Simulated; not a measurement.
**BiSb (model structure): what the settings do to the optical spectrum**

Aim: to see which settings the spectrum of BiSb (model structure) depends on, and what each costs. The structure is a model built here, which may or may not match a known phase.

Method: DFT, PBE, plane-wave PAW, default files, scalar-relativistic, independent-particle optical response without local fields.

Most raw output is cut from this account.

## 1. Set-up

The cell holds 2 atoms: 1 Bi and 1 Sb. Cell: a = 4.477 Å, b = 4.477 Å, c = 26.866 Å, α = 90.0°, β = 90.0°, γ = 60.0°. All As replaced by Bi in a single layer of SbAs. Vacuum lies along c. The height across the vacuum is the one that the program set for its solve, not the one typed.

Structure file:

```cif
data_structure
_symmetry_space_group_name_H-M 'P 1'
_symmetry_Int_Tables_number 1
_cell_length_a 4.4767
_cell_length_b 4.4767
_cell_length_c 26.8661
_cell_angle_alpha 90.000
_cell_angle_beta 90.000
_cell_angle_gamma 60.000
_cell_volume 466.28
loop_
_atom_site_label
_atom_site_type_symbol
_atom_site_fract_x
_atom_site_fract_y
_atom_site_fract_z
_atom_site_occupancy
Bi1 Bi 0.00000 0.00000 0.29515 1
Sb2 Sb 0.66667 0.66667 0.35221 1
```

## 2. Relaxation

Spectra hang on bond lengths, so the cell is first brought to its minimum.

This step: DFT, PBE, plane-wave PAW, default files, scalar-relativistic, relaxation.

input.yaml

```yaml
crystal:
  lattice:
    - [4.47669831, 0.0, 0.0]
    - [2.23834915, 3.87693447, 0.0]
    - [0.0, 0.0, 17.39222307]
  atoms:
    - { symbol: Bi, position: [0.0, 0.0, 0.45592673] }
    - { symbol: Sb, position: [0.66666667, 0.66666667, 0.54407327] }
  periodic: [true, true, false]
kpoints:
  mp_grid: { grid: [7, 7, 1] }
scf:
  occupations: { method: fermi_dirac, width: 0.05 }
hamiltonian:
  xc: pbe
  pseudopotentials: { kind: paw }
output:
  forces: true
  stress: true
relax:
  f_tol: 0.02
  max_steps: 50
  cell: {}
```

Launch:

```sh
$ dft run input.yaml --threads 4 --pin off --max-ram 8192MiB --backend cpu --events-out ev --progress --plain --runs-dir out
```

Wall time 11 s (4 threads of Intel Xeon Platinum 8488C (Sapphire Rapids), shared host); peak memory 0.73 GiB.

With the open boundary the program solves in a cell lengthened to 26.9 Å along the normal; volumes below are of that cell.

Relaxation path:

```csv
step,energy less that of the first step (eV),largest force component (eV/Å),volume (Å³)
1,0.0000,0.4085,466.28
2,-0.0054,1.0341,440.10
3,-0.0787,0.2266,440.99
4,-0.0982,0.0335,430.02
5,-0.1042,0.0395,419.23
6,-0.1043,0.0035,418.97
7*,-0.1029,0.0038,418.97
```

Relaxation steps marked * repeat the geometry before them on a plane-wave basis chosen anew for their cell, so energy and pressure can jump there.

The run keeps the 6 symmetry operations that it works with, so distortions that break them were not tested.

```csv
cell as run,before,after,change
a (Å),4.477,4.243,-5.2 %
b (Å),4.477,4.243,-5.2 %
```

The atoms that moved most (Å, along periodic axes as changes of fractional coordinates times the final cell, across vacuum about the mean position):

```csv
atom,dx,dy,dz,length
Bi1,0.000,0.000,-0.071,0.071
Sb2,0.000,0.000,0.071,0.071
```

Final coordinates:

```
Bi Sb
1.0
     4.24349    0.00000    0.00000
     2.12175    3.67497    0.00000
     0.00000    0.00000   26.86613
Bi Sb
1 1
Direct
  0.00000 0.00000 0.29249
  0.66667 0.66667 0.35487
```

The relaxation ends with a largest force component of 0.0038 eV/Å.

## 3. Spectrum

The spectrum is a sum over vertical transitions between filled and empty bands at the fixed density, so many empty bands are needed.

This step: DFT, PBE, plane-wave PAW, default files, scalar-relativistic, independent-particle optical response without local fields.

input.yaml

```yaml
crystal:
  lattice:
    - [4.2434945339, 2.7e-09, 0.0]
    - [2.1217472646, 3.6749740685, 0.0]
    - [0.0, 0.0, 26.8661285731]
  atoms:
    - { symbol: Bi, position: [0.0, 0.0, 0.2924935331] }
    - { symbol: Sb, position: [0.6666666667, 0.6666666667, 0.3548726485] }
  periodic: [true, true, false]
kpoints:
  mp_grid: { grid: [7, 7, 1] }
scf:
  occupations: { method: fixed }
hamiltonian:
  xc: pbe
  pseudopotentials: { kind: paw }
output:
  optics:
    e_range: [0, 10]
    de: 0.05
    sigma: 0.15
    nscf_kmesh: { grid: [15, 15, 1] }
    bands: { spectra_wanted_up_to: 10 }
```

Run time: 33 s. Hardware: 4 threads; peak memory 1.6 GiB.

This step gave:

```
static polarisability along x                         : 7.322 Å
onset (0.5 % absorbance, or the direct gap if higher) : 0.9780 eV
strongest absorbance peak                             : 3.180 eV
peak absorbance                                       : 19.06 %
least direct gap on the mesh                          : 0.9780 eV
bands summed                                          : 55
spectra valid up to                                   : 15.40 eV
program's estimate of the k-sum error in Im epsilon   : 0.06 %
electrons in the f-sum                                : 13.85
```

The absorbance of the free sheet, E ∥ x or y has structure finer than the step of the table below, so its rows give means over 0.5 eV, whole bins alone (the curve runs from 0 to 10 eV). Peaks (eV: height): 2.10: 17.2, 3.20: 19.0, 6.55: 5.78.

The absorbance of the free sheet, E ∥ x or y by photon energy; means over each step:

photon energy (eV), absorbance of the free sheet, E ∥ x or y (%) and a bar:
```
      0.5        0.0 
      1.0        1.4 ###
      1.5        2.9 #####
      2.0       13.0 ########################
      2.5       13.0 ########################
      3.0       16.0 ##############################
      3.5       12.8 ########################
      4.0       11.7 ######################
      4.5        9.3 #################
      5.0        5.5 ##########
      5.5        3.1 ######
      6.0        2.3 ####
      6.5        4.8 #########
      7.0        5.0 #########
      7.5        3.0 ######
      8.0        3.2 ######
      8.5        3.6 #######
      9.0        3.4 ######
      9.5        2.2 ####
```

## 4. Functional PBEsol

Another local or semilocal functional on the same cell shows how much of the result is the choice of functional.

This step: DFT, PBEsol, plane-wave PAW, default files, scalar-relativistic, independent-particle optical response without local fields.

input.yaml: that of step 3 with these lines changed.

```diff
@@ -14,3 +14,3 @@
 hamiltonian:
-  xc: pbe
+  xc: pbesol
   pseudopotentials: { kind: paw }
```

Elapsed: 32 s, on 4 threads; peak memory 1.6 GiB; 2 min of CPU time.

Read-outs, printed or worked out from the files:

* static polarisability along x: 7.520 Å
* onset (0.5 % absorbance, or the direct gap if higher): 0.9488 eV
* strongest absorbance peak: 3.157 eV
* peak absorbance: 19.11 %
* least direct gap on the mesh: 0.9488 eV
* bands summed: 54
* spectra valid up to: 15.29 eV
* electrons in the f-sum: 13.79

The absorbance of the free sheet has structure finer than the step of the table below, so its rows give means over 0.5 eV, whole bins alone (the curve runs from 0 to 10 eV). Peaks (eV: height): base run 2.10: 17.2, 3.20: 19.0, 6.55: 5.78; functional PBEsol 2.10: 17.3, 3.15: 19.1, 6.55: 6.09.

The runs together. Absorbance of the free sheet against photon energy; means over each step:

```csv
photon energy (eV),base run (%),functional PBEsol (%)
0.5,0.00283,0.00596
1.0,1.43,1.58
1.5,2.90,3.02
2.0,13.0,13.5
2.5,13.0,12.9
3.0,16.0,16.4
3.5,12.8,12.5
4.0,11.7,11.6
4.5,9.27,9.09
5.0,5.49,5.33
5.5,3.13,3.07
6.0,2.31,2.35
6.5,4.76,4.93
7.0,4.98,4.92
7.5,2.98,2.83
8.0,3.18,3.13
8.5,3.62,3.60
9.0,3.39,3.29
9.5,2.19,2.16
```

The static polarisability goes from 7.32 to 7.52 Å, the least direct gap goes from 0.978 to 0.949 eV, the onset goes from 0.978 to 0.949 eV and the strongest peak goes from 3.18 to 3.16 eV, at about the same cost.

## 5. Coarser mesh, 6×6×1

A change of the response mesh tests the sum over the zone.

This step: DFT, PBE, plane-wave PAW, default files, scalar-relativistic, independent-particle optical response without local fields.

input.yaml: that of step 4 with these lines changed.

```diff
@@ -14,3 +14,3 @@
 hamiltonian:
-  xc: pbesol
+  xc: pbe
   pseudopotentials: { kind: paw }
@@ -21,3 +21,3 @@
     sigma: 0.15
-    nscf_kmesh: { grid: [15, 15, 1] }
+    nscf_kmesh: { grid: [6, 6, 1] }
     bands: { spectra_wanted_up_to: 10 }
```

It took 12 s on 4 threads; peak memory 1 GiB; 42 s of CPU time.

This step gave:

* static polarisability along x: 7.323 Å
* onset (0.5 % absorbance, or the direct gap if higher): 0.9780 eV
* strongest absorbance peak: 3.180 eV
* peak absorbance: 19.06 %
* least direct gap on the mesh: 0.9780 eV
* bands summed: 55
* spectra valid up to: 15.43 eV
* program's estimate of the k-sum error in Im epsilon: 0.34 %
* electrons in the f-sum: 13.86

The absorbance of the free sheet has structure finer than the step of the table below, so its rows give means over 0.5 eV, whole bins alone (the curve runs from 0 to 10 eV). Peaks (eV: height): base run 2.10: 17.2, 3.20: 19.0, 6.55: 5.78; coarser mesh, 6×6×1 2.10: 17.2, 3.20: 19.0, 6.55: 5.77.

The runs together. The absorbance of the free sheet by photon energy; means over each step:

```csv
photon energy (eV),base run (%),"coarser mesh, 6×6×1 (%)"
0.5,0.00283,0.00304
1.0,1.43,1.43
1.5,2.90,2.91
2.0,13.0,13.0
2.5,13.0,13.0
3.0,16.0,16.0
3.5,12.8,12.8
4.0,11.7,11.7
4.5,9.27,9.26
5.0,5.49,5.50
5.5,3.13,3.13
6.0,2.31,2.32
6.5,4.76,4.77
7.0,4.98,4.98
7.5,2.98,2.99
8.0,3.18,3.18
8.5,3.62,3.63
9.0,3.39,3.39
9.5,2.19,2.20
```

The static polarisability stays at 7.32 Å, the least direct gap stays at 0.978 eV, the onset stays at 0.978 eV and the strongest peak stays at 3.18 eV, in 35 % of the base run's time.

## 6. A changed input

In this try the input is made faulty on purpose, to show what that does.

The cell differs from the one that the last finished run ended in (a 4.243 → 2.970 Å, b 4.243 → 2.970 Å, c 26.866 → 18.806 Å).

input.yaml

```yaml
crystal:
  lattice:
    - [2.97044617, 0.0, 0.0]
    - [1.48522309, 2.57248185, 0.0]
    - [0.0, 0.0, 18.80629]
  atoms:
    - { symbol: Bi, position: [0.0, 0.0, 0.2924935331] }
    - { symbol: Sb, position: [0.6666666667, 0.6666666667, 0.3548726485] }
  periodic: [true, true, false]
kpoints:
  mp_grid: { grid: [7, 7, 1] }
scf:
  occupations: { method: fixed }
  max_iter: 80
hamiltonian:
  xc: pbe
  pseudopotentials: { kind: paw }
output:
  optics:
    e_range: [0, 10]
    de: 0.05
    sigma: 0.15
    nscf_kmesh: { grid: [15, 15, 1] }
    bands: { spectra_wanted_up_to: 10 }
```

Elapsed: 9.8 s, on 4 threads; peak memory 0.6 GiB.

The run stopped after its SCF cycle had converged; no result of it is taken.

The program's message: “Error: optics analysis refused: output.optics: at fractional k = (0.000000, 0.000000, 0.000000) (k-point 0, solve channel 0) the direct gap between bands 14 and 15 (all counted from 0) is 1.110e-14 eV …”

The fault put into the input: a lattice far too small (crystal.lattice).

The base run's input doesn't have this fault.

## 7. Spin-orbit coupling

Spin-orbit coupling splits p, d and f bands, most on heavy atoms, and doubles the states to solve for.

This step: DFT, PBE, plane-wave PAW, default files, with spin-orbit coupling, independent-particle optical response without local fields.

input.yaml, the sections that differ from step 6:

```yaml
crystal:
  lattice:
    - [4.2434945339, 2.7e-09, 0.0]
    - [2.1217472646, 3.6749740685, 0.0]
    - [0.0, 0.0, 26.8661285731]
  atoms:
    - { symbol: Bi, position: [0.0, 0.0, 0.2924935331] }
    - { symbol: Sb, position: [0.6666666667, 0.6666666667, 0.3548726485] }
  periodic: [true, true, false]
scf:
  occupations: { method: fixed }
hamiltonian:
  xc: pbe
  pseudopotentials: { kind: paw_fr }
magnetization:
  noncollinear: true
  spin_orbit: true
# kpoints, output: as in step 6
```

Wall time 3.6 min (4 threads); peak memory 3.2 GiB.

Read-outs, printed or worked out from the files:

| Item | Value |
| --- | --- |
| static polarisability along x | 11.24 Å |
| onset (0.5 % absorbance, or the direct gap if higher) | 0.3777 eV |
| strongest absorbance peak | 3.378 eV |
| peak absorbance | 13.89 % |
| least direct gap on the mesh | 0.3777 eV |
| bands summed | 113 |
| spectra valid up to | 15.16 eV |
| program's estimate of the k-sum error in Im epsilon | 0.06 % |
| electrons in the f-sum | 13.85 |

The absorbance of the free sheet has structure finer than the step of the table below, so its rows give means over 0.5 eV, whole bins alone (the curve runs from 0 to 10 eV). Peaks (eV: height): base run 2.10: 17.2, 3.20: 19.0, 6.55: 5.78; spin-orbit coupling 1.60: 12.3, 2.80: 13.4, 3.40: 13.8, 5.00: 8.23, 6.70: 5.27.

The runs together. The absorbance of the free sheet by photon energy; means over each step:

```csv
photon energy (eV),base run (%),spin-orbit coupling (%)
0.5,0.00283,1.28
1.0,1.43,2.37
1.5,2.90,9.51
2.0,13.0,9.10
2.5,13.0,12.3
3.0,16.0,12.4
3.5,12.8,11.9
4.0,11.7,7.20
4.5,9.27,7.26
5.0,5.49,7.92
5.5,3.13,5.54
6.0,2.31,3.78
6.5,4.76,4.71
7.0,4.98,4.40
7.5,2.98,3.18
8.0,3.18,3.15
8.5,3.62,3.66
9.0,3.39,3.12
9.5,2.19,3.17
```

The static polarisability goes from 7.32 to 11.2 Å, the least direct gap goes from 0.978 to 0.378 eV, the onset goes from 0.978 to 0.378 eV and the strongest peak goes from 3.18 to 3.38 eV, at 6.4 times the base run's time.

## 8. Sum at the mesh points, 13×13×1

Without k·p interpolation the sum runs over the mesh points alone, as most programs do it; it is cheaper and noisier.

This step: DFT, PBE, plane-wave PAW, default files, scalar-relativistic, independent-particle optical response without local fields.

input.yaml, the sections that differ from step 7:

```yaml
hamiltonian:
  xc: pbe
  pseudopotentials: { kind: paw }
output:
  optics:
    e_range: [0, 10]
    de: 0.05
    sigma: 0.15
    nscf_kmesh: { grid: [13, 13, 1] }
    kdotp_interpolation: "off"
    bands: { spectra_wanted_up_to: 10 }
# crystal, kpoints, scf: as in step 7
# magnetization: removed
```

Wall time 15 s (4 threads); peak memory 0.96 GiB.

This step gave:

| Item | Value |
| --- | --- |
| static polarisability along x | 7.946 Å |
| least direct gap on the mesh | 0.9780 eV |
| bands summed | 55 |
| spectra valid up to | 15.42 eV |
| electrons in the f-sum | 13.91 |

The sum runs over mesh points 0.13 Å⁻¹ apart with no interpolation, so peaks are partly noise of the mesh and static values carry its error.

The absorbance of the free sheet has structure finer than the step of the table below, so its rows give means over 0.25 eV, whole bins alone (the curve runs from 0 to 10 eV). Peaks (eV: height): base run 2.100: 17.2, 3.200: 19.0, 6.550: 5.78; sum at the mesh points, 13×13×1 1.000: 4.56, 2.050: 17.1, 2.650: 16.8, 3.100: 17.5, 4.050: 12.0, 4.600: 12.1, 6.850: 6.51.

The runs together. Absorbance of the free sheet against photon energy; means over each step:

```csv
photon energy (eV),base run (%),"sum at the mesh points, 13×13×1 (%)"
0.25,0,0
0.50,1.5e-4,0.00228
0.75,0.100,0.745
1.00,1.49,3.62
1.25,2.59,0.594
1.50,2.72,3.06
1.75,5.16,6.86
2.00,14.5,14.2
2.25,15.0,13.5
2.50,12.5,12.0
2.75,13.1,14.9
3.00,16.0,15.9
3.25,17.6,15.8
3.50,12.0,14.7
3.75,11.4,10.4
4.00,12.1,11.5
4.25,10.2,9.72
4.50,9.24,10.0
4.75,8.37,8.75
5.00,5.27,4.07
5.25,3.59,4.24
5.50,3.20,3.23
5.75,2.44,2.32
6.00,2.23,2.14
6.25,2.94,3.16
6.50,5.29,4.91
6.75,5.03,5.44
7.00,5.31,5.15
7.25,3.93,3.62
7.50,2.90,3.53
7.75,2.65,2.29
8.00,3.18,3.14
8.25,3.60,3.73
8.50,3.59,3.48
8.75,3.84,3.73
9.00,3.47,3.69
9.25,2.50,2.71
9.50,2.12,1.88
9.75,2.33,2.02
```

The static polarisability goes from 7.32 to 7.95 Å and the least direct gap stays at 0.978 eV, in 45 % of the base run's time.

## 9. The ladder

Missteps, static runs and runs along another axis are left out of this table.

Times are for 4 threads of Intel Xeon Platinum 8488C (Sapphire Rapids), shared host. The series side by side:

```csv
no.,run,static polarisability along x (Å),least direct gap on the mesh (eV),time,memory (GiB)
1,spectrum,7.322,0.9780,33 s,1.6
2,functional PBEsol,7.520,0.9488,32 s,1.6
3,"coarser mesh, 6×6×1",7.323,0.9780,12 s,1.0
4,spin-orbit coupling,11.24,0.3777,3.6 min,3.2
5,"sum at the mesh points, 13×13×1 (k not converged)",7.946,0.9780,15 s,0.96
```

## 10. Summary of results

```json
{
 "static polarisability along x": "7.32 Å",
 "onset (0.5 % absorbance, or the direct gap if higher)": "0.978 eV",
 "strongest absorbance peak": "3.18 eV",
 "peak absorbance": "19.1 %"
}
```

**Reading.** The static polarisability, missteps apart, moves most in “spin-orbit coupling” (+54 %), “sum at the mesh points, 13×13×1” (+9 %) and “functional PBEsol” (+3 %). It changes by under 1 % in “coarser mesh, 6×6×1”. Lines 0.15 eV wide carry a tail of absorption under the direct gap, past the threshold already at 0.89 eV. Across the runs of step 9 the static polarisability along x runs from 7.32 Å (spectrum) to 11.2 Å (spin-orbit coupling), while the wall time spans a factor of 19. Excitons and phonon-assisted transitions are missing, and so are local fields; PBE gaps are as a rule too small, which pulls the onset down and the polarisability up, while the missing spin-orbit coupling works the other way with such heavy atoms. In the base run ε includes the program's bounded estimate of what the bands above those summed add. Spin-orbit coupling is left out of the base run although heavy atoms are present. In the base run the cell is 26.9 Å high, and the in-plane polarisability is (ε − 1) times that height over 4π; a run in another cell uses its own height.

[Logs are printed without paths, hosts, clocks, repeated set-up lines and the standing remarks that a program may print on its own settings, such as how far it seeks lower states.]

[Hosts, paths, dates, database ids (printed as entryN), source tags and the programs' standing remarks are cut or masked in the printed files.]
